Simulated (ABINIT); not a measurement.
SiC (F-43m), treated twice.

```xyz
2
Lattice="0.0000 2.1790 2.1790 2.1790 0.0000 2.1790 2.1790 2.1790 0.0000" Properties=species:S:1:pos:R:3 pbc="T T T"
Si    0.0000    0.0000    0.0000
C     1.0895    1.0895    1.0895
```

The cell and positions come from the Crystallography Open Database and are kept as given unless a step says otherwise.

The first (ABINIT, G0W0 on PBE, norm-conserving files, 6×6×6 mesh, 157 bands, screening to 261.2 eV, Godby-Needs plasmon pole) moved the gap on the mesh from 1.36 eV to 2.12 eV.

Question: What gap does the second give (ABINIT, evGW on PBE, norm-conserving files, 6×6×6 mesh, 157 bands, screening to 261.2 eV, Godby-Needs plasmon pole, carried to self-consistency)?

2.46 eV, that is +0.34 eV from the first. Updating W too weakens the screening and widens the gap further.

In the updated screening the q = 0 part is built from Kohn-Sham bands under a rigid shift, the other q from the quasiparticle levels.

Wall times in the study that this comes from, which may hold more runs than are used here (ABINIT, PBE, SiC, 2 atoms, cutoff 37 Ha), all on 4 MPI ranks of Arm Neoverse V1, shared host:

| run | k-mesh | bands | screening cutoff | frequencies | runs | wall time |
| --- | --- | --- | --- | --- | --- | --- |
| SCF | 8×8×8 | – | – | – | 1 | 4.2 s |
| states at fixed density | 6×6×6 | 165 | – | – | 1 | 15 s |
| screening | 6×6×6 | 157 | 9.6 Ha | plasmon pole | 1 | 70 s |
| G0W0 self-energy | 6×6×6 | 157 | 9.6 Ha | plasmon pole | 1 | 18 s |
| screening, one cycle | 6×6×6 | 157 | 9.6 Ha | plasmon pole | 6 | 4.5 to 71 s each |
| evGW self-energy, one cycle | 6×6×6 | 157 | 9.6 Ha | plasmon pole | 3 | 11 min each |

Each time is that of one step. Some steps read the files of earlier runs, which need not all be listed here.

[Paths, hosts, dates, memory and timing lines, banners, echoed tables and standing remarks are left out of the program output.]

[Logs are printed without paths, hosts, clocks, repeated set-up lines and the standing remarks that a program may print on its own settings, such as how far it seeks lower states.]

[Runs of the session that timed out or met a known fault of the program may be left out.]

[Hosts, paths, dates, database ids (printed as entryN), source tags and the programs' standing remarks are cut or masked in the printed files.]

[G0W0 gaps are taken among the corrected bands and points alone; a level outside them can change the order at an edge.]

[Where the unnamed code stands beside ABINIT at settings called matched, ABINIT's density can come from a denser mesh and the files from another edition; pairs whose starting gaps differed by over 0.03 eV were left out, so agreement reads better than it is.]
